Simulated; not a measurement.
WS2 (Tungstenite), computed twice by G0W0.

```xyz
6
Lattice="3.1532 0.0000 0.0000 -1.5766 2.7308 0.0000 0.0000 0.0000 12.3230" Properties=species:S:1:pos:R:3 pbc="T T T"
W     0.0000    1.8205    3.0808
W     1.5766    0.9103    9.2423
S     0.0000    1.8205    7.6711
S     1.5766    0.9103    1.5096
S     0.0000    1.8205   10.8134
S     1.5766    0.9103    4.6519
```

The cell and positions come from the Crystallography Open Database and are kept as given unless a step says otherwise. Spin-orbit coupling is left out unless a run names it.

The first (start PBE, 9×9×2 mesh, 277 empty bands, screening to 110 eV, hard PAW files; 1 × NVIDIA H100 80GB HBM3 (shared by 6 runs) with 3 threads of AMD EPYC 7R13 (Zen 3), shared host) gave, on its mesh: starting gap 1.08 eV, G0W0 gap 1.46 eV, RPA ε∞ (mean) 10.92, 1.7 min.

Question: The second changes mesh from 9×9×2 to 12×12×2. What does it give?

It gave: starting gap 0.98 eV, G0W0 gap 1.34 eV, RPA ε∞ (mean) 10.85, 7.8 min. The G0W0 gap moves by −0.12 eV, −0.11 eV from the start and −0.01 eV from the correction. Σc changes by −0.01 eV at the valence top and +0.07 eV at the conduction bottom, and Σx − Vxc between them by −0.10 eV.

Limits: not at the basis limit; no spin-orbit coupling.

[Paths, hosts, dates, memory and timing lines, banners, echoed tables and standing remarks are left out of the program output.]

[Logs are printed without paths, hosts, clocks, repeated set-up lines and the standing remarks that a program may print on its own settings, such as how far it seeks lower states.]

[Runs of the session that timed out or met a known fault of the program may be left out.]

[Cells called generated may have been cut or substituted from an entry of the Crystallography Open Database or the Materials Project.]

[Hosts, paths, dates, database ids (printed as entryN), source tags and the programs' standing remarks are cut or masked in the printed files.]
